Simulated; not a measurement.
# F_i (void) in AlN (F-43m), charge −1

Wanted: the geometry of F_i (void) at charge −1 in AlN (F-43m), and the states that it brings. We take a cell of 54 host atoms with 1 F put in.

Calculated with an electronic-structure code; plane-wave PAW DFT, r2SCAN; relaxation and single points of a defect supercell at fixed charge in a uniform background.

## Step 1: The structure

The cell holds 55 atoms: 27 Al, 27 N and 1 F. Cell: a = 9.269 Å, b = 9.269 Å, c = 9.269 Å, α = 60.0°, β = 60.0°, γ = 60.0°. It derives from AlN (space group F-43m). Nearest the centre at fractional (0.167, 0.833, 0.833): F55 at 0.00 Å, N18 at 1.89 Å, N36 at 1.89 Å, N14 at 1.89 Å, N6 at 1.89 Å, Al35 at 2.18 Å, Al31 at 2.18 Å, Al23 at 2.18 Å. The cell carries charge −1.

Coordinates:

```xyz
55
Lattice="0.0000 6.5542 6.5542 6.5542 0.0000 6.5542 6.5542 6.5542 0.0000" Properties=species:S:1:pos:R:3 pbc="T T T"
Al    0.0000    0.0000    0.0000
N     1.0924    1.0924    1.0924
Al    2.1847    2.1847    0.0000
N     3.2771    3.2771    1.0924
Al    4.3695    4.3695    0.0000
N     5.4618    5.4618    1.0924
Al    2.1847    0.0000    2.1847
N     3.2771    1.0924    3.2771
Al    4.3695    2.1847    2.1847
N     5.4618    3.2771    3.2771
Al    6.5542    4.3695    2.1847
N     7.6466    5.4618    3.2771
Al    4.3695    0.0000    4.3695
N     5.4618    1.0924    5.4618
Al    6.5542    2.1847    4.3695
N     7.6466    3.2771    5.4618
Al    8.7389    4.3695    4.3695
N     9.8313    5.4618    5.4618
Al    0.0000    2.1847    2.1847
N     1.0924    3.2771    3.2771
Al    2.1847    4.3695    2.1847
N     3.2771    5.4618    3.2771
Al    4.3695    6.5542    2.1847
N     5.4618    7.6466    3.2771
Al    2.1847    2.1847    4.3695
N     3.2771    3.2771    5.4618
Al    4.3695    4.3695    4.3695
N     5.4618    5.4618    5.4618
Al    6.5542    6.5542    4.3695
N     7.6466    7.6466    5.4618
Al    4.3695    2.1847    6.5542
N     5.4618    3.2771    7.6466
Al    6.5542    4.3695    6.5542
N     7.6466    5.4618    7.6466
Al    8.7389    6.5542    6.5542
N     9.8313    7.6466    7.6466
Al    0.0000    4.3695    4.3695
N     1.0924    5.4618    5.4618
Al    2.1847    6.5542    4.3695
N     3.2771    7.6466    5.4618
Al    4.3695    8.7389    4.3695
N     5.4618    9.8313    5.4618
Al    2.1847    4.3695    6.5542
N     3.2771    5.4618    7.6466
Al    4.3695    6.5542    6.5542
N     5.4618    7.6466    7.6466
Al    6.5542    8.7389    6.5542
N     7.6466    9.8313    7.6466
Al    4.3695    4.3695    8.7389
N     5.4618    5.4618    9.8313
Al    6.5542    6.5542    8.7389
N     7.6466    7.6466    9.8313
Al    8.7389    8.7389    8.7389
N     9.8313    9.8313    9.8313
F    10.9236    6.5542    6.5542
```

Screening for the image-charge correction: ε∞ = 4.64, ε0 = 8.51, computed on the host (DFPT, PBEsol, on the r2SCAN cell), and a cell off the functional's own equilibrium shifts the ionic part.

The cell's shortest repeat is 9.3 Å.

## Step 2: Relaxation, r2SCAN

Random displacements of about 0.05 Å break the site symmetry at the start, so that the relaxation can reach a distorted minimum if there is one. Forces are taken at one point at (¼, ¼, ¼). The cell holds 1 electron more than the neutral one, with a uniform background that keeps it neutral on the whole.

Input file qm1.relax/input.yaml:

```yaml
crystal:
  lattice:
    - [0.0, 2.18472995, 2.18472995]
    - [2.18472995, 0.0, 2.18472995]
    - [2.18472995, 2.18472995, 0.0]
  atoms:
    - { symbol: Al, position: [0.0, 0.0, 0.0] }
    - { symbol: "N", position: [0.25, 0.25, 0.25] }
  supercell: [3, 3, 3]
  defects:
    - { interstitial: { symbol: F, position: [0.166667, 0.833333, 0.833333] } }
total_charge: -1
basis:
  ecutwfc: 500
  xc_grid: 2
hamiltonian:
  xc: r2scan
  pseudopotentials: { kind: paw, paw: { folder: soft_1 } }
kpoints:
  mp_grid: { grid: [1, 1, 1], shift: [0.25, 0.25, 0.25] }
scf:
  occupations: { method: fixed }
  max_iter: 80
output:
  forces: true
  charged_corrections: { epsilon: 4.64, static_epsilon: 8.51 }
relax:
  f_tol: 0.02
  max_steps: 80
  random_displacement: { amplitude: 0.05, seed: 7179 }
checkpoint:
  write: "../qm1.relax.run"
  compress: false
  write_wavefunctions: true
  write_every: 100000
```

Command:

```sh
$ dft run input.yaml --threads 4 --pin off --max-ram 7536MiB --backend cpu --events-out ev --progress --plain --runs-dir out
```

Numbers of over 12 decimals in the logs are rounded to 6 here.

What it wrote:

```text
[... repeated set-up lines and file paths are left out, and long positions are rounded to six places ...]
Engine: dft, aarch64-unknown-linux-gnu
Pseudopotentials: kind: paw
Pseudopotential: Al, paw, valence charge 3, recommended cutoff 500 eV (meta_gga), soft_1/Al.paw
Pseudopotential: N, paw, valence charge 5, recommended cutoff 500 eV (meta_gga), soft_1/N.paw
Pseudopotential: F, paw, valence charge 7, recommended cutoff 500 eV (meta_gga), soft_1/F.paw
Functional definition: r2SCAN
  parameter k0 = 0.174
  parameter k1 = 0.065
  parameter a1 = 4.9479
  exchange = r2scan_x(k0 = k0, k1 = k1, a1 = a1)
  correlation = r2scan_c
Crystal: 55 atoms, lattice volume = 563.102 Å³
Basis set: ecut = 500 eV, 14331 PW (Γ), exchange–correlation on 144×144×144 points (8 copies of the dense FFT grid, shifted against one another)
Bands: 167, of which v1, the nominal top of the filled ones, is band 112 counted from 1 (111 counted from 0)
Symmetry: 1 space group operations
k-points: 1
Non-local potential: Al, projectors of the file, l = 0: 2, l = 1: 2, l = 2: 1
Non-local potential: N, projectors of the file, l = 0: 2, l = 1: 2, l = 2: 1
Non-local potential: F, projectors of the file, l = 0: 2, l = 1: 2, l = 2: 1
PAW form: soft (Blöchl's): semilocal exchange-correlation on the pseudo side does not see the compensation charge
PAW frozen core: Al, regenerated for the run's functional (the file was generated under x = pbe(κ = 0.804, μ = 0.219515), c = pbe(β = 0.066725))
PAW frozen core: N, regenerated for the run's functional (the file was generated under x = pbe(κ = 0.804, μ = 0.219515), c = pbe(β = 0.066725))
PAW frozen core: F, regenerated for the run's functional (the file was generated under x = pbe(κ = 0.804, μ = 0.219515), c = pbe(β = 0.066725))
PAW one-centre angular grid: Al, 302 points (default); XC on 160 Gauss nodes
PAW one-centre angular grid: N, 302 points (default); XC on 160 Gauss nodes
PAW one-centre angular grid: F, 302 points (default); XC on 160 Gauss nodes
Initial density: superposition of atomic densities (chi_scale 0.1, normalization cell, long waves kept (reshape's long-wave potential 0.62 eV rms))
Initial wavefunctions: pseudopotential atomic-orbital guess
Functional: x = r2scan, c = r2scan; τ floored in thin density (d = 2e-4 eV/Å³)
SCF iter   1: F=—  HF=-25899.367635 eV  |F-HF|=—  |Δ(HF+E_count)|=         —  Δρ=2.10e-1  dr2=3.87e2  dr2_τ=2.00e1  ethr=3.10e-3  ⟨swp⟩=5.0  Hψ=555  notcnv=0  defer=52
preconditioner: auto → Resta (q_TF=auto, 2.340 Å⁻¹)  ε∞=3.4  [insulator: Δε(μ)=0.051 eV  Ē_g=15.228 eV  n_scr=112 (ndim 8)  ℏωp=23.4 eV  f_vac=0.000  ε∞_Penn≈3.4]
SCF iter   2: F=—  HF=-25879.962874 eV  |F-HF|=—  |Δ(HF+E_count)|=    1.94e1  Δρ=1.43e-1  dr2=8.39e1  dr2_τ=1.12e1  ethr=3.10e-3  ⟨swp⟩=5.0  Hψ=524  notcnv=0  defer=51
SCF iter   3: F=—  HF=-25859.095377 eV  |F-HF|=—  |Δ(HF+E_count)|=    2.09e1  Δρ=6.59e-2  dr2=2.25e1  dr2_τ=7.61e-1  ethr=3.10e-3  ⟨swp⟩=4.0  Hψ=411  notcnv=0  defer=51
SCF iter   4: F=—  HF=-25856.074554 eV  |F-HF|=—  |Δ(HF+E_count)|=    3.02e0  Δρ=3.84e-2  dr2=6.51e0  dr2_τ=3.63e-1  ethr=3.10e-3  ⟨swp⟩=4.0  Hψ=414  notcnv=0  defer=51
SCF iter   5: F=—  HF=-25855.355535 eV  |F-HF|=—  |Δ(HF+E_count)|=   7.19e-1  Δρ=1.30e-2  dr2=9.49e-1  dr2_τ=7.72e-2  ethr=2.91e-3  ⟨swp⟩=2.0  Hψ=291  notcnv=0  defer=51
SCF iter   6: F=—  HF=-25855.161418 eV  |F-HF|=—  |Δ(HF+E_count)|=   1.94e-1  Δρ=6.27e-3  dr2=2.28e-1  dr2_τ=7.81e-3  ethr=4.24e-4  ⟨swp⟩=2.0  Hψ=181  notcnv=0  defer=52
SCF iter   7: F=—  HF=-25855.116921 eV  |F-HF|=—  |Δ(HF+E_count)|=   4.45e-2  Δρ=2.53e-3  dr2=3.16e-2  dr2_τ=1.14e-3  ethr=1.02e-4  ⟨swp⟩=2.0  Hψ=230  notcnv=0  defer=53
SCF iter   8: F=—  HF=-25855.110292 eV  |F-HF|=—  |Δ(HF+E_count)|=   6.63e-3  Δρ=4.22e-4  dr2=1.33e-3  dr2_τ=5.85e-5  ethr=1.41e-5  ⟨swp⟩=2.0  Hψ=289  notcnv=0  defer=53
SCF iter   9: F=—  HF=-25855.109822 eV  |F-HF|=—  |Δ(HF+E_count)|=   4.70e-4  Δρ=8.94e-5  dr2=5.10e-5  dr2_τ=2.37e-6  ethr=5.93e-7  ⟨swp⟩=2.0  Hψ=228  notcnv=0  defer=52
SCF iter  10: F=-25855.109814 eV  HF=-25855.109818 eV  |F-HF|=3.64e-6  |Δ(HF+E_count)|=   4.48e-6  Δρ=3.18e-5  dr2=5.01e-6  dr2_τ=7.94e-7  ethr=4.46e-9  ⟨swp⟩=5.0  Hψ=482  notcnv=0
SCF 1 converged in 10 iterations: F = -25855.109814 eV  dr2 = 5.01e-6
  greatest PAW one-centre occupation: 0.955 electrons in one spin orbital (limit 2), on the F atom at site 54 (counted from 0), in its partial waves of l = 0
relax step   1: F+E_penalty+E_count = -25855.10981415 eV  Δ(F+E_penalty+E_count) = +0.000e0 eV  max|allowed force component| = 6.384e0 eV/Å  Δτ_max = 0.0000 Å  (10 SCF iters, dr2 threshold 1.00e-5 eV, accepted)
[... the SCF cycles and remarks between the steps are left out from here to the last step ...]
relax step   2: F+E_penalty+E_count = -25859.52315260 eV  Δ(F+E_penalty+E_count) = -4.413e0 eV  max|allowed force component| = 2.098e0 eV/Å  Δτ_max = 0.1994 Å  (6 SCF iters, dr2 threshold 1.00e-4 eV, accepted)
relax step   3: F+E_penalty+E_count = -25860.20781983 eV  Δ(F+E_penalty+E_count) = -6.847e-1 eV  max|allowed force component| = 8.287e-1 eV/Å  Δτ_max = 0.2000 Å  (6 SCF iters, dr2 threshold 1.00e-4 eV, accepted)
relax step   4: F+E_penalty+E_count = -25860.41073808 eV  Δ(F+E_penalty+E_count) = -2.029e-1 eV  max|allowed force component| = 5.799e-1 eV/Å  Δτ_max = 0.0683 Å  (5 SCF iters, dr2 threshold 7.42e-5 eV, accepted)
relax step   5: F+E_penalty+E_count = -25860.73880398 eV  Δ(F+E_penalty+E_count) = -3.281e-1 eV  max|allowed force component| = 1.237e0 eV/Å  Δτ_max = 0.2000 Å  (6 SCF iters, dr2 threshold 5.24e-5 eV, accepted)
relax step   6: F+E_penalty+E_count = -25861.11142146 eV  Δ(F+E_penalty+E_count) = -3.726e-1 eV  max|allowed force component| = 1.612e0 eV/Å  Δτ_max = 0.1951 Å  (6 SCF iters, dr2 threshold 1.00e-4 eV, accepted)
relax step   7: F+E_penalty+E_count = -25861.64554162 eV  Δ(F+E_penalty+E_count) = -5.341e-1 eV  max|allowed force component| = 1.696e0 eV/Å  Δτ_max = 0.1950 Å  (5 SCF iters, dr2 threshold 1.00e-4 eV, accepted)
relax step   8: F+E_penalty+E_count = -25862.20372369 eV  Δ(F+E_penalty+E_count) = -5.582e-1 eV  max|allowed force component| = 1.744e0 eV/Å  Δτ_max = 0.1950 Å  (5 SCF iters, dr2 threshold 1.00e-4 eV, accepted)
relax step   9: F+E_penalty+E_count = -25862.78879842 eV  Δ(F+E_penalty+E_count) = -5.851e-1 eV  max|allowed force component| = 1.583e0 eV/Å  Δτ_max = 0.1950 Å  (5 SCF iters, dr2 threshold 1.00e-4 eV, accepted)
relax step  10: F+E_penalty+E_count = -25863.45918720 eV  Δ(F+E_penalty+E_count) = -6.704e-1 eV  max|allowed force component| = 1.246e0 eV/Å  Δτ_max = 0.1960 Å  (6 SCF iters, dr2 threshold 1.00e-4 eV, accepted)
relax step  11: F+E_penalty+E_count = -25863.97556543 eV  Δ(F+E_penalty+E_count) = -5.164e-1 eV  max|allowed force component| = 8.642e-1 eV/Å  Δτ_max = 0.2000 Å  (6 SCF iters, dr2 threshold 1.00e-4 eV, accepted)
relax step  12: F+E_penalty+E_count = -25864.25446741 eV  Δ(F+E_penalty+E_count) = -2.789e-1 eV  max|allowed force component| = 1.064e-1 eV/Å  Δτ_max = 0.2000 Å  (6 SCF iters, dr2 threshold 1.00e-4 eV, accepted)
relax step  13: F+E_penalty+E_count = -25864.18570683 eV  Δ(F+E_penalty+E_count) = +6.876e-2 eV  max|allowed force component| = 2.182e-1 eV/Å  Δτ_max = 0.0217 Å  (6 SCF iters, dr2 threshold 7.08e-7 eV, rejected (line search))
relax step  14: F+E_penalty+E_count = -25864.25667000 eV  Δ(F+E_penalty+E_count) = -2.203e-3 eV  max|allowed force component| = 3.566e-2 eV/Å  Δτ_max = 0.0108 Å  (6 SCF iters, accepted)
relax step  15: F+E_penalty+E_count = -25864.25746618 eV  Δ(F+E_penalty+E_count) = -7.962e-4 eV  max|allowed force component| = 2.221e-2 eV/Å  Δτ_max = 0.0080 Å  (6 SCF iters, accepted)
SCF iter   1: F=—  HF=-25864.257904 eV  |F-HF|=—  |Δ(HF+E_count)|=         —  Δρ=1.42e-4  dr2=1.25e-4  dr2_τ=4.43e-4  ethr=6.36e-7  ⟨swp⟩=4.0  Hψ=332  notcnv=0  defer=53
SCF iter   2: F=—  HF=-25864.257879 eV  |F-HF|=—  |Δ(HF+E_count)|=   2.53e-5  Δρ=8.17e-5  dr2=3.94e-5  dr2_τ=7.66e-7  ethr=5.58e-8  ⟨swp⟩=2.0  Hψ=265  notcnv=0  defer=51
SCF iter   3: F=—  HF=-25864.257626 eV  |F-HF|=—  |Δ(HF+E_count)|=   2.53e-4  Δρ=2.33e-5  dr2=2.39e-6  dr2_τ=5.70e-7  ethr=1.76e-8  ⟨swp⟩=2.0  Hψ=211  notcnv=0  defer=51
SCF iter   4: F=—  HF=-25864.257626 eV  |F-HF|=—  |Δ(HF+E_count)|=   8.75e-8  Δρ=7.34e-6  dr2=1.90e-7  dr2_τ=1.56e-8  ethr=1.07e-9  ⟨swp⟩=2.0  Hψ=226  notcnv=0  defer=51
SCF iter   5: F=-25864.257626 eV  HF=-25864.257626 eV  |F-HF|=3.61e-9  |Δ(HF+E_count)|=   1.08e-7  Δρ=1.71e-6  dr2=1.75e-8  dr2_τ=2.01e-9  ethr=4.46e-11  ⟨swp⟩=4.0  Hψ=396  notcnv=0
SCF 16 converged in 5 iterations: F = -25864.257626 eV  dr2 = 1.75e-8
relax step  16: F+E_penalty+E_count = -25864.25762607 eV  Δ(F+E_penalty+E_count) = -1.599e-4 eV  max|allowed force component| = 6.248e-3 eV/Å  Δτ_max = 0.0023 Å  (5 SCF iters, accepted)
NSCF: frozen V_eff on 1 k-points
the band table was solved once a step of the walk had ended and its energy, with any forces and stress, was formed, with the checks that follow a solve (976 applications of the Hamiltonian). They found nothing against the state; [...]
iter 1 solved again at ethr=7.80e-12 eV; its pass at ethr=3.10e-3 eV (dr2=1.75e-8 eV) is discarded
SCF iter   1: F=—  HF=-25864.257626 eV  |F-HF|=—  |Δ(HF+E_count)|=         —  Δρ=1.71e-6  dr2=1.75e-8  dr2_τ=2.00e-9  ethr=7.80e-12  ⟨swp⟩=1.0  Hψ=467  notcnv=0
SCF iter   2: F=-25864.257626 eV  HF=-25864.257626 eV  |F-HF|=7.82e-10  |Δ(HF+E_count)|=  8.11e-10  Δρ=8.85e-7  dr2=4.70e-9  dr2_τ=2.23e-10  ethr=7.80e-12  ⟨swp⟩=3.0  Hψ=327  notcnv=0
SCF 17 converged in 2 iterations: F = -25864.257626 eV  dr2 = 4.70e-9
NSCF: frozen V_eff on 1 k-points
the band table was solved once a step of the walk had ended and its energy, with any forces and stress, was formed, with the checks that follow a solve (651 applications of the Hamiltonian). They found nothing against the state; [...]
SCF converged after 2 iterations
Free energy (F): -25864.257626 eV
Harris-Foulkes:  -25864.257626 eV  (|F-HF|=7.82e-10)
Internal energy: -25864.257626 eV  (E = F + TS)
E sigma→0 (E₀):  -25864.257626 eV
Fermi energy:    7.007327 eV
--- Per-component energies (eV) ---
  E_band       = 317.583427
  E_kinetic    = 4500.077071
  E_local      = -6493.037883  (includes V_loc(G=0)·N_el)
  E_nonlocal   = 1266.847266
  E_hartree    = 2462.907588
  E_xc         = -2690.709030
  E_vxc        = -3314.001073  (∫ρ·V_xc dr)
  E_paw        = -16546.707422  (= ΣΔE_a)
  E_vpaw       = -746.288165  (= ΣTr[D̂ρ^β])
  E_aug_tail   = 0.000198  (compensation charges beyond the density's cutoff)
  E_vtau       = 178.170811  (kinetic-family band-sum trace: ∫τ·v_τ [+ j·A + Jᵃ·Aᵃ] dr)
  E_ewald      = -8361.182855
  E_core_change = -2.452560  (= ΣΔE_core)
  E_smearing   = -0.000000  (= −TS)
  E_closure    = 0.000000  (closes the sum)
  E_deformation_potential = -17.358023  (in the stress; not in F)
  Σ components = -25864.257626   (vs F -25864.257626, Δ=0.00e0)
--- Forces (eV/Å), atoms counted from 1 ---
  atom   1  Al     0.00400773    -0.00176650     0.00235952
  atom   2  N     -0.00045256     0.00164454    -0.00071535
  [... 2 atoms left out ...]
  atom   5  Al     0.00208133    -0.00276288     0.00147919
  atom   6  N      0.00033765    -0.00114894    -0.00091327
  [... 6 atoms left out ...]
  atom  13  Al    -0.00236733     0.00478259    -0.00317216
  atom  14  N      0.00006463    -0.00247535     0.00149014
  [... 3 atoms left out ...]
  atom  18  N      0.00529226    -0.00486355     0.00371071
  [... 4 atoms left out ...]
  atom  23  Al     0.00297014    -0.00151562     0.00188997
  [... 7 atoms left out ...]
  atom  31  Al    -0.00535230     0.00242226    -0.00533031
  [... 3 atoms left out ...]
  atom  35  Al    -0.00225606     0.00534169    -0.00307717
  atom  36  N      0.00241616    -0.00165990    -0.00218872
  [... 18 atoms left out ...]
  atom  55  F      0.00441864     0.00168466     0.00460255
  max |Σ_I F_I| component: 4.79e-2 eV/Å
--- Charged-cell corrections in eV (Makov–Payne, q = -1.000 e, ε = 8.510) ---
  F (periodic)     = -25864.257626  (uncorrected; the corrections below are reported, never added to it)
  E_corr1          = +0.295917  (monopole, q²α_M/2εL)
  F Makov-Payne    = -25863.961709  (F + E_corr1; no measured alignment; for a localised charge, not one spread in a band: unchecked)
  no potential alignment in this run, which stands beside a crystal: run the host's input off dft write-host-input, and read the two finished runs by dft place-levels (neither reads a slab, a wire or a sheet, whose cell leaves a vacuum)
--- Band table (eV) ---
  k-point 0: bands = ["-19.7817", "-8.7548", "-8.0321", "-7.6504", [... 159 left out ...] "18.7516", "18.9659", "18.9659", "19.2724"]
--- Relaxed structure (16 steps of the walk, 15 accepted, 0 SCFs on fresh bases) ---
  F+E_penalty+E_count = -25864.25762607 eV   max|allowed force component| = 6.248e-3 eV/Å
  atoms:
    - { symbol: Al, position: [-0.002503, 0.006086, -0.001447] }
    - { symbol: N, position: [0.082534, 0.088356, 0.080613] }
    [... 2 atoms left out ...]
    - { symbol: Al, position: [-0.002459, 0.006149, 0.662729] }
    - { symbol: N, position: [0.082241, 0.088706, 0.747434] }
    [... 6 atoms left out ...]
    - { symbol: Al, position: [0.002226, 0.670381, -0.003856] }
    - { symbol: N, position: [0.073554, 0.763753, 0.089581] }
    [... 3 atoms left out ...]
    - { symbol: N, position: [0.073600, 0.763814, 0.738745] }
    [... 4 atoms left out ...]
    - { symbol: Al, position: [0.333356, 0.006097, 0.662684] }
    [... 7 atoms left out ...]
    - { symbol: Al, position: [0.330950, 0.670323, -0.003911] }
    [... 3 atoms left out ...]
    - { symbol: Al, position: [0.330996, 0.670364, 0.667406] }
    - { symbol: N, position: [0.424445, 0.763758, 0.738693] }
    [... 18 atoms left out ...]
    - { symbol: F, position: [0.248908, 0.588211, 0.914087] }
```

The job ended after 2.5 min (4 threads of Arm Neoverse V1, shared host; peak memory 1.2 GiB; 9.1 min of CPU time).

The steps of the relaxation:

| step | energy less that of the first step (eV) | largest force component (eV/Å) |
| --- | --- | --- |
| 1 | 0.0000 | 6.3843 |
| 2 | -4.4133 | 2.0985 |
| 3 | -5.0980 | 0.8287 |
| 4 | -5.3009 | 0.5799 |
| 5 | -5.6290 | 1.2366 |
| 6 | -6.0016 | 1.6117 |
| 7 | -6.5357 | 1.6964 |
| 8 | -7.0939 | 1.7440 |
| 9 | -7.6790 | 1.5832 |
| 10 | -8.3494 | 1.2464 |
| 11 | -8.8658 | 0.8642 |
| 12 | -9.1447 | 0.1064 |
| 13 | -9.0759 | 0.2182 |
| 14 | -9.1469 | 0.0357 |
| 15 | -9.1477 | 0.0222 |
| 16 | -9.1478 | 0.0062 |

Relaxation step 13 was tried and not accepted.

The atoms that moved most (Å, from the sites as typed, ahead of the random displacement, the mean shift of all atoms taken out):

| atom | dx | dy | dz | length |
| --- | --- | --- | --- | --- |
| F55 | -1.073 | 1.073 | -1.073 | 1.858 |
| N36 | 0.021 | -0.019 | 0.136 | 0.139 |
| N14 | 0.136 | -0.019 | 0.021 | 0.139 |
| N18 | 0.021 | -0.133 | 0.022 | 0.137 |
| N26 | 0.021 | 0.096 | 0.021 | 0.101 |
| N30 | -0.094 | -0.018 | 0.022 | 0.098 |
| N8 | 0.021 | -0.018 | -0.094 | 0.098 |
| Al25 | 0.033 | -0.036 | 0.034 | 0.060 |

The largest force component ends at 0.0062 eV/Å, within the tolerance of 0.02 eV/Å. The energy fell by 9.15 eV, counted from the randomly displaced start.

Neighbours of F55 at the end:

| atom | distance (Å) |
| --- | --- |
| Al31 | 1.863 |
| Al25 | 1.867 |
| Al35 | 1.867 |
| Al13 | 1.867 |
| N8 | 2.298 |
| N18 | 2.298 |
| N30 | 2.298 |
| N14 | 2.301 |
| N26 | 2.301 |
| N36 | 2.301 |

[end of part 1 of 2]

[Logs are printed without paths, hosts, clocks, repeated set-up lines and the standing remarks that a program may print on its own settings, such as how far it seeks lower states.]

[Hosts, paths, dates, database ids (printed as entryN), source tags and the programs' standing remarks are cut or masked in the printed files.]

[A defect's name tells the site on which it was built; relaxed atoms can leave that site.]

[For some hosts the program warned that the k-mesh of the response run may be too coarse for force constants and the static dielectric constant; such warnings are not shown here.]
